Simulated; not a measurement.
**Charge state −2 of V_Zn in ZnO (P6_3mc)**

One charge state (−2) of a vacancy in ZnO (P6_3mc), run in a cell of 72 host atoms with 1 Zn taken out.

Method: plane-wave PAW DFT, r2SCAN; relaxation and single points of a defect supercell at fixed charge in a uniform background.

### Step 1. Starting point

The cell holds 71 atoms: 35 Zn and 36 O. Cell: a = 9.559 Å, b = 9.559 Å, c = 10.268 Å, α = 90.0°, β = 90.0°, γ = 120.0°. It derives from ZnO (space group P6_3mc). Nearest the centre at fractional (0.444, 0.556, 0.500): O11 at 1.94 Å, O42 at 1.94 Å, O35 at 1.94 Å, O39 at 1.95 Å, Zn13 at 3.16 Å, Zn44 at 3.16 Å, Zn37 at 3.16 Å, Zn9 at 3.16 Å. The cell carries charge −2.

As a file:

```xyz
71
Lattice="9.5591 0.0000 0.0000 -4.7796 8.2784 0.0000 0.0000 0.0000 10.2681" Properties=species:S:1:pos:R:3 pbc="T T T"
Zn    1.5932    0.9198    2.5692
Zn    0.0000    1.8397    0.0021
O     1.5932    0.9198    4.5174
O     0.0000    1.8397    1.9504
Zn    1.5932    0.9198    7.7032
Zn    0.0000    1.8397    5.1362
O     1.5932    0.9198    9.6514
O     0.0000    1.8397    7.0844
Zn    0.0000    3.6793    2.5692
Zn   -1.5932    4.5991    0.0021
O     0.0000    3.6793    4.5174
O    -1.5932    4.5991    1.9504
Zn    0.0000    3.6793    7.7032
Zn   -1.5932    4.5991    5.1362
O     0.0000    3.6793    9.6514
O    -1.5932    4.5991    7.0844
Zn   -1.5932    6.4388    2.5692
Zn   -3.1864    7.3586    0.0021
O    -1.5932    6.4388    4.5174
O    -3.1864    7.3586    1.9504
Zn   -1.5932    6.4388    7.7032
Zn   -3.1864    7.3586    5.1362
O    -1.5932    6.4388    9.6514
O    -3.1864    7.3586    7.0844
Zn    4.7796    0.9198    2.5692
Zn    3.1864    1.8397    0.0021
O     4.7796    0.9198    4.5174
O     3.1864    1.8397    1.9504
Zn    4.7796    0.9198    7.7032
Zn    3.1864    1.8397    5.1362
O     4.7796    0.9198    9.6514
O     3.1864    1.8397    7.0844
Zn    3.1864    3.6793    2.5692
Zn    1.5932    4.5991    0.0021
O     3.1864    3.6793    4.5174
O     1.5932    4.5991    1.9504
Zn    3.1864    3.6793    7.7032
O     3.1864    3.6793    9.6514
O     1.5932    4.5991    7.0844
Zn    1.5932    6.4388    2.5692
Zn    0.0000    7.3586    0.0021
O     1.5932    6.4388    4.5174
O     0.0000    7.3586    1.9504
Zn    1.5932    6.4388    7.7032
Zn    0.0000    7.3586    5.1362
O     1.5932    6.4388    9.6514
O     0.0000    7.3586    7.0844
Zn    7.9659    0.9198    2.5692
Zn    6.3727    1.8397    0.0021
O     7.9659    0.9198    4.5174
O     6.3727    1.8397    1.9504
Zn    7.9659    0.9198    7.7032
Zn    6.3727    1.8397    5.1362
O     7.9659    0.9198    9.6514
O     6.3727    1.8397    7.0844
Zn    6.3727    3.6793    2.5692
Zn    4.7796    4.5991    0.0021
O     6.3727    3.6793    4.5174
O     4.7796    4.5991    1.9504
Zn    6.3727    3.6793    7.7032
Zn    4.7796    4.5991    5.1362
O     6.3727    3.6793    9.6514
O     4.7796    4.5991    7.0844
Zn    4.7796    6.4388    2.5692
Zn    3.1864    7.3586    0.0021
O     4.7796    6.4388    4.5174
O     3.1864    7.3586    1.9504
Zn    4.7796    6.4388    7.7032
Zn    3.1864    7.3586    5.1362
O     4.7796    6.4388    9.6514
O     3.1864    7.3586    7.0844
```

The host's dielectric constants go in as inputs: (5.30, 5.30, 5.34) for the electrons alone, (10.07, 10.07, 10.93) with the ions, from a response run on this crystal (DFPT, PBEsol) at that run's own cell.

The relaxed host is scaled by −1.5 % along all axes; the dielectric constants are those of the unstrained host.

The cell's shortest repeat is 9.6 Å.

### Step 2. Geometry, r2SCAN

Random displacements of about 0.05 Å break the site symmetry at the start, so that the relaxation can reach a distorted minimum if there is one. Forces are taken at one point at (¼, ¼, ¼). The cell holds 2 electrons more than the neutral one, with a uniform background that keeps it neutral on the whole.

File qm2.relax/input.yaml:

```yaml
crystal:
  lattice:
    - [3.18637206, 0.0, 0.0]
    - [-1.59318603, 2.75947915, 0.0]
    - [0.0, 0.0, 5.13402537]
  atoms:
    - { symbol: Zn, position: [0.66666667, 0.33333333, 0.50041752] }
    - { symbol: Zn, position: [0.33333333, 0.66666667, 0.00041752] }
    - { symbol: O, position: [0.66666667, 0.33333333, 0.87989248] }
    - { symbol: O, position: [0.33333333, 0.66666667, 0.37989248] }
  supercell: [3, 3, 2]
  defects: [{ vacancy: 37 }]
total_charge: -2
basis:
  ecutwfc: 500
  xc_grid: 2
hamiltonian:
  xc: r2scan
  pseudopotentials: { kind: paw, paw: { folder: soft_1 } }
kpoints:
  mp_grid: { grid: [1, 1, 1], shift: [0.25, 0.25, 0.25] }
scf:
  occupations: { method: fixed }
  max_iter: 100
output:
  forces: true
  charged_corrections: { epsilon: [5.3, 5.3, 5.34], static_epsilon: [10.07, 10.07, 10.93] }
relax:
  f_tol: 0.02
  max_steps: 80
  random_displacement: { amplitude: 0.05, seed: 8825 }
checkpoint:
  write: "../qm2.relax.run"
  compress: false
  write_wavefunctions: true
  write_every: 100000
```

Launch:

```sh
$ dft run input.yaml --threads 8 --pin off --max-ram 15073MiB --backend cpu --events-out ev --progress --plain --runs-dir out
```

Numbers of over 12 decimals in the logs are rounded to 6 here.

The program printed:

```text
[... repeated set-up lines and file paths are left out, and long positions are rounded to six places ...]
Engine: dft, aarch64-unknown-linux-gnu
Pseudopotentials: kind: paw
Pseudopotential: Zn, paw, valence charge 12, recommended cutoff 500 eV (meta_gga), soft_1/Zn.paw
Pseudopotential: O, paw, valence charge 6, recommended cutoff 500 eV (meta_gga), soft_1/O.paw
Functional definition: r2SCAN
  parameter k0 = 0.174
  parameter k1 = 0.065
  parameter a1 = 4.9479
  exchange = r2scan_x(k0 = k0, k1 = k1, a1 = a1)
  correlation = r2scan_c
Crystal: 71 atoms, lattice volume = 812.558 Å³
Basis set: ecut = 500 eV, 20719 PW (Γ), exchange–correlation on 144×144×150 points (8 copies of the dense FFT grid, shifted against one another)
Bands: 390, of which v1, the nominal top of the filled ones, is band 319 counted from 1 (318 counted from 0)
Symmetry: 1 space group operations
k-points: 1
Non-local potential: Zn, projectors of the file, l = 0: 2, l = 1: 2, l = 2: 3, l = 3: 1
Non-local potential: O, projectors of the file, l = 0: 2, l = 1: 2, l = 2: 1
PAW form: soft (Blöchl's): semilocal exchange-correlation on the pseudo side does not see the compensation charge
PAW frozen core: Zn, regenerated for the run's functional (the file was generated under x = pbe(κ = 0.804, μ = 0.219515), c = pbe(β = 0.066725))
PAW frozen core: O, regenerated for the run's functional (the file was generated under x = pbe(κ = 0.804, μ = 0.219515), c = pbe(β = 0.066725))
PAW one-centre angular grid: Zn, 590 points (default); XC on 160 Gauss nodes
PAW one-centre angular grid: O, 302 points (default); XC on 160 Gauss nodes
Initial density: superposition of atomic densities (chi_scale 0.1, normalization cell, long waves kept (reshape's long-wave potential 0.43 eV rms))
Initial wavefunctions: pseudopotential atomic-orbital guess
Functional: x = r2scan, c = r2scan; τ floored in thin density (d = 2e-4 eV/Å³)
SCF iter   1: F=—  HF=-136879.502432 eV  |F-HF|=—  |Δ(HF+E_count)|=         —  Δρ=1.12e-1  dr2=5.34e1  dr2_τ=1.85e0  ethr=3.10e-3  ⟨swp⟩=5.0  Hψ=1428  notcnv=0  defer=69
preconditioner: auto → Resta (q_TF=auto, 2.621 Å⁻¹)  ε∞=5.8  [insulator: Δε(μ)=2.252 eV  Ē_g=14.996 eV  n_scr=236 (ndim 8)  ℏωp=32.9 eV  f_vac=0.007  ε∞_Penn≈5.8]
SCF iter   2: F=—  HF=-136868.495176 eV  |F-HF|=—  |Δ(HF+E_count)|=    1.10e1  Δρ=2.90e-2  dr2=5.57e0  dr2_τ=2.77e-1  ethr=3.10e-3  ⟨swp⟩=3.0  Hψ=717  notcnv=0  defer=69
SCF iter   3: F=—  HF=-136868.292243 eV  |F-HF|=—  |Δ(HF+E_count)|=   2.03e-1  Δρ=2.09e-2  dr2=2.70e0  dr2_τ=7.00e-2  ethr=8.74e-4  ⟨swp⟩=2.0  Hψ=703  notcnv=0  defer=69
SCF iter   4: F=—  HF=-136868.279740 eV  |F-HF|=—  |Δ(HF+E_count)|=   1.25e-2  Δρ=7.36e-3  dr2=2.15e-1  dr2_τ=8.72e-3  ethr=4.23e-4  ⟨swp⟩=2.0  Hψ=610  notcnv=0  defer=69
SCF iter   5: F=—  HF=-136868.420620 eV  |F-HF|=—  |Δ(HF+E_count)|=   1.41e-1  Δρ=3.05e-3  dr2=6.50e-2  dr2_τ=3.73e-3  ethr=3.38e-5  ⟨swp⟩=2.0  Hψ=711  notcnv=0  defer=69
SCF iter   6: F=—  HF=-136868.403664 eV  |F-HF|=—  |Δ(HF+E_count)|=   1.70e-2  Δρ=1.17e-3  dr2=6.27e-3  dr2_τ=9.03e-5  ethr=1.02e-5  ⟨swp⟩=2.0  Hψ=640  notcnv=0  defer=69
SCF iter   7: F=—  HF=-136868.406986 eV  |F-HF|=—  |Δ(HF+E_count)|=   3.32e-3  Δρ=5.19e-4  dr2=1.61e-3  dr2_τ=1.02e-4  ethr=9.83e-7  ⟨swp⟩=2.0  Hψ=644  notcnv=0  defer=69
SCF iter   8: F=—  HF=-136868.406649 eV  |F-HF|=—  |Δ(HF+E_count)|=   3.37e-4  Δρ=1.93e-4  dr2=2.40e-4  dr2_τ=1.19e-5  ethr=2.52e-7  ⟨swp⟩=2.0  Hψ=610  notcnv=0  defer=69
SCF iter   9: F=—  HF=-136868.406631 eV  |F-HF|=—  |Δ(HF+E_count)|=   1.78e-5  Δρ=5.53e-5  dr2=2.55e-5  dr2_τ=1.23e-6  ethr=3.76e-8  ⟨swp⟩=2.0  Hψ=607  notcnv=0  defer=69
SCF iter  10: F=—  HF=-136868.406637 eV  |F-HF|=—  |Δ(HF+E_count)|=   6.16e-6  Δρ=5.09e-5  dr2=1.51e-5  dr2_τ=1.33e-6  ethr=1.57e-9  ⟨swp⟩=5.0  Hψ=1326  notcnv=0
SCF iter  11: F=-136868.406633 eV  HF=-136868.406634 eV  |F-HF|=1.22e-6  |Δ(HF+E_count)|=   3.16e-6  Δρ=1.56e-5  dr2=1.69e-6  dr2_τ=8.25e-8  ethr=1.57e-9  ⟨swp⟩=4.0  Hψ=1316  notcnv=0
SCF 1 converged in 11 iterations: F = -136868.406633 eV  dr2 = 1.69e-6
  greatest PAW one-centre occupation: 0.988 electrons in one spin orbital (limit 2), on the Zn atom at site 36 (counted from 0), in its partial waves of l = 2
relax step   1: F+E_penalty+E_count = -136868.40663284 eV  Δ(F+E_penalty+E_count) = +0.000e0 eV  max|allowed force component| = 2.170e0 eV/Å  Δτ_max = 0.0000 Å  (11 SCF iters, dr2 threshold 1.00e-5 eV, accepted)
[... the SCF cycles and remarks between the steps are left out from here to the last step ...]
relax step   2: F+E_penalty+E_count = -136870.04988672 eV  Δ(F+E_penalty+E_count) = -1.643e0 eV  max|allowed force component| = 1.315e0 eV/Å  Δτ_max = 0.0709 Å  (7 SCF iters, dr2 threshold 1.00e-4 eV, accepted)
relax step   3: F+E_penalty+E_count = -136870.87828424 eV  Δ(F+E_penalty+E_count) = -8.284e-1 eV  max|allowed force component| = 3.758e-1 eV/Å  Δτ_max = 0.2000 Å  (7 SCF iters, dr2 threshold 1.00e-4 eV, accepted)
relax step   4: F+E_penalty+E_count = -136870.95524813 eV  Δ(F+E_penalty+E_count) = -7.696e-2 eV  max|allowed force component| = 1.195e-1 eV/Å  Δτ_max = 0.1422 Å  (7 SCF iters, dr2 threshold 1.15e-5 eV, accepted)
relax step   5: F+E_penalty+E_count = -136870.96241527 eV  Δ(F+E_penalty+E_count) = -7.167e-3 eV  max|allowed force component| = 1.194e-2 eV/Å  Δτ_max = 0.0217 Å  (7 SCF iters, dr2 threshold 1.17e-6 eV, accepted)
iter 1 solved again at ethr=2.66e-11 eV; its pass at ethr=3.10e-3 eV (dr2=1.70e-7 eV) is discarded
SCF iter   1: F=—  HF=-136870.962415 eV  |F-HF|=—  |Δ(HF+E_count)|=         —  Δρ=5.08e-6  dr2=1.70e-7  dr2_τ=6.98e-9  ethr=2.66e-11  ⟨swp⟩=1.0  Hψ=988  notcnv=0  defer=65
SCF iter   2: F=-136870.962415 eV  HF=-136870.962415 eV  |F-HF|=4.37e-10  |Δ(HF+E_count)|=   3.67e-8  Δρ=3.03e-6  dr2=8.00e-8  dr2_τ=2.23e-9  ethr=1.57e-11  ⟨swp⟩=2.0  Hψ=1038  notcnv=0
SCF 6 converged in 2 iterations: F = -136870.962415 eV  dr2 = 8.00e-8
relax step   6: F+E_penalty+E_count = -136870.96241530 eV  Δ(F+E_penalty+E_count) = -2.186e-8 eV  max|allowed force component| = 1.193e-2 eV/Å  Δτ_max = 0.0000 Å  (2 SCF iters, accepted)
NSCF: frozen V_eff on 1 k-points
the band table was solved once a step of the walk had ended and its energy, with any forces and stress, was formed, with the checks that follow a solve (1517 applications of the Hamiltonian). They found nothing against the state; [...]
iter 1 solved again at ethr=1.25e-11 eV; its pass at ethr=3.10e-3 eV (dr2=7.99e-8 eV) is discarded
SCF iter   1: F=—  HF=-136870.962415 eV  |F-HF|=—  |Δ(HF+E_count)|=         —  Δρ=3.03e-6  dr2=7.99e-8  dr2_τ=2.24e-9  ethr=1.25e-11  ⟨swp⟩=1.0  Hψ=1084  notcnv=0
SCF iter   2: F=-136870.962415 eV  HF=-136870.962415 eV  |F-HF|=2.42e-9  |Δ(HF+E_count)|=   1.09e-8  Δρ=1.91e-6  dr2=4.12e-8  dr2_τ=8.35e-10  ethr=1.25e-11  ⟨swp⟩=3.0  Hψ=1000  notcnv=0
SCF 7 converged in 2 iterations: F = -136870.962415 eV  dr2 = 4.12e-8
NSCF: frozen V_eff on 1 k-points
the band table was solved once a step of the walk had ended and its energy, with any forces and stress, was formed, with the checks that follow a solve (1112 applications of the Hamiltonian). They found nothing against the state; [...]
SCF converged after 2 iterations
Free energy (F): -136870.962415 eV
Harris-Foulkes:  -136870.962415 eV  (|F-HF|=2.42e-9)
Internal energy: -136870.962415 eV  (E = F + TS)
E sigma→0 (E₀):  -136870.962415 eV
Fermi energy:    7.481882 eV
--- Per-component energies (eV) ---
  E_band       = 991.384786
  E_kinetic    = 11271.656417
  E_local      = -78320.646050  (includes V_loc(G=0)·N_el)
  E_nonlocal   = 31007.178228
  E_hartree    = 29621.901884
  E_xc         = -5009.175390
  E_vxc        = -5483.249902  (∫ρ·V_xc dr)
  E_paw        = -73104.034036  (= ΣΔE_a)
  E_vpaw       = -17050.704073  (= ΣTr[D̂ρ^β])
  E_aug_tail   = 0.012056  (compensation charges beyond the density's cutoff)
  E_vtau       = 323.338230  (kinetic-family band-sum trace: ∫τ·v_τ [+ j·A + Jᵃ·Aᵃ] dr)
  E_ewald      = -52330.314053
  E_core_change = -7.541471  (= ΣΔE_core)
  E_smearing   = -0.000000  (= −TS)
  E_closure    = 0.000000  (closes the sum)
  E_deformation_potential = -28.990065  (in the stress; not in F)
  Σ components = -136870.962415   (vs F -136870.962415, Δ=0.00e0)
--- Forces (eV/Å), atoms counted from 1 ---
  atom   1  Zn    -0.00154639     0.00505219    -0.00870926
  atom   2  Zn     0.00140355    -0.00042270     0.00582704
  [... 6 atoms left out ...]
  atom   9  Zn    -0.00602460     0.00052707    -0.00389596
  [... 1 atom left out ...]
  atom  11  O     -0.00247688    -0.00175621    -0.00165636
  [... 1 atom left out ...]
  atom  13  Zn    -0.00148575     0.00345890    -0.00206891
  [... 19 atoms left out ...]
  atom  33  Zn     0.00265368    -0.00075594    -0.00258021
  [... 1 atom left out ...]
  atom  35  O      0.00187160    -0.00224298    -0.00292034
  [... 1 atom left out ...]
  atom  37  Zn    -0.00195780     0.00142344    -0.00042614
  [... 1 atom left out ...]
  atom  39  O      0.00059974     0.00049848     0.00750453
  atom  40  Zn    -0.00049552     0.00529706    -0.00419261
  [... 1 atom left out ...]
  atom  42  O     -0.00069608     0.00416411    -0.00035935
  [... 1 atom left out ...]
  atom  44  Zn    -0.00003627     0.00057715    -0.00251022
  [... 27 atoms left out ...]
  max |Σ_I F_I| component: 1.87e-3 eV/Å
--- Charged-cell corrections in eV (Makov–Payne, q = -2.000 e, ε = [10.070, 10.070, 10.930]) ---
  F (periodic)     = -136870.962415  (uncorrected; the corrections below are reported, never added to it)
  E_corr1          = +0.849995  (monopole, q²α_M/2ε̄L, of the cell on which ε is isotropic)
  F Makov-Payne    = -136870.112420  (F + E_corr1; no measured alignment; for a localised charge, not one spread in a band: unchecked)
  no potential alignment in this run, which stands beside a crystal: run the host's input off dft write-host-input, and read the two finished runs by dft place-levels (neither reads a slab, a wire or a sheet, whose cell leaves a vacuum)
--- Band table (eV) ---
  k-point 0: bands = ["-12.1468", "-12.0294", "-11.9365", "-11.9178", [... 382 left out ...] "18.2339", "18.3027", "18.3276", "18.5084"]
--- Relaxed structure (6 steps of the walk, 6 accepted, 0 SCFs on fresh bases) ---
  F+E_penalty+E_count = -136870.96241530 eV   max|allowed force component| = 1.193e-2 eV/Å
  atoms:
    - { symbol: Zn, position: [0.222495, 0.111691, 0.251409] }
    - { symbol: Zn, position: [0.110449, 0.223736, 0.000399] }
    [... 6 atoms left out ...]
    - { symbol: Zn, position: [0.230023, 0.447595, 0.254771] }
    [... 1 atom left out ...]
    - { symbol: O, position: [0.213758, 0.440881, 0.436611] }
    [... 1 atom left out ...]
    - { symbol: Zn, position: [0.223951, 0.444826, 0.740628] }
    [... 19 atoms left out ...]
    - { symbol: Zn, position: [0.551234, 0.447347, 0.254253] }
    [... 1 atom left out ...]
    - { symbol: O, position: [0.557711, 0.440768, 0.436408] }
    [... 1 atom left out ...]
    - { symbol: Zn, position: [0.553915, 0.444543, 0.740926] }
    [... 1 atom left out ...]
    - { symbol: O, position: [0.443892, 0.554448, 0.704713] }
    - { symbol: Zn, position: [0.550823, 0.768543, 0.254839] }
    [... 1 atom left out ...]
    - { symbol: O, position: [0.557857, 0.784890, 0.436664] }
    [... 1 atom left out ...]
    - { symbol: Zn, position: [0.553465, 0.774409, 0.740498] }
    [... 27 atoms left out ...]
```

It took 87 s on 8 threads of Arm Neoverse V2, shared host; peak memory 2.7 GiB; 11 min of CPU time.

Step by step:

| step | energy less that of the first step (eV) | largest force component (eV/Å) |
| --- | --- | --- |
| 1 | 0.0000 | 2.1701 |
| 2 | -1.6433 | 1.3153 |
| 3 | -2.4717 | 0.3758 |
| 4 | -2.5486 | 0.1195 |
| 5 | -2.5558 | 0.0119 |
| 6 | -2.5558 | 0.0119 |

The atoms that moved most (Å, from the sites as typed, ahead of the random displacement, the mean shift of all atoms taken out):

| atom | dx | dy | dz | length |
| --- | --- | --- | --- | --- |
| O39 | 0.006 | -0.004 | 0.155 | 0.155 |
| Zn34 | -0.004 | 0.003 | -0.149 | 0.149 |
| O36 | 0.005 | -0.002 | -0.134 | 0.134 |
| Zn44 | 0.002 | -0.023 | -0.097 | 0.099 |
| Zn13 | 0.020 | 0.008 | -0.095 | 0.098 |
| Zn37 | -0.010 | 0.006 | -0.092 | 0.093 |
| Zn40 | 0.005 | -0.072 | 0.051 | 0.088 |
| Zn9 | 0.065 | 0.031 | 0.050 | 0.088 |

The largest force component ends at 0.0119 eV/Å, within the tolerance of 0.02 eV/Å. The energy fell by 2.56 eV, counted from the randomly displaced start.

Neighbours of the ideal centre at the end:

| atom | distance (Å) |
| --- | --- |
| O35 | 1.998 |
| O42 | 2.008 |
| O11 | 2.018 |
| O39 | 2.100 |
| Zn44 | 3.061 |
| Zn13 | 3.070 |
| Zn37 | 3.073 |
| Zn40 | 3.075 |
| Zn9 | 3.083 |
| Zn33 | 3.090 |
| Zn61 | 3.110 |
| Zn69 | 3.117 |
| Zn30 | 3.119 |
| Zn6 | 3.128 |
| Zn45 | 3.129 |

(Continued in part 2 of 2.)

[Logs are printed without paths, hosts, clocks, repeated set-up lines and the standing remarks that a program may print on its own settings, such as how far it seeks lower states.]

[Hosts, paths, dates, database ids (printed as entryN), source tags and the programs' standing remarks are cut or masked in the printed files.]

[A defect's name tells the site on which it was built; relaxed atoms can leave that site.]

[For some hosts the program warned that the k-mesh of the response run may be too coarse for force constants and the static dielectric constant; such warnings are not shown here.]
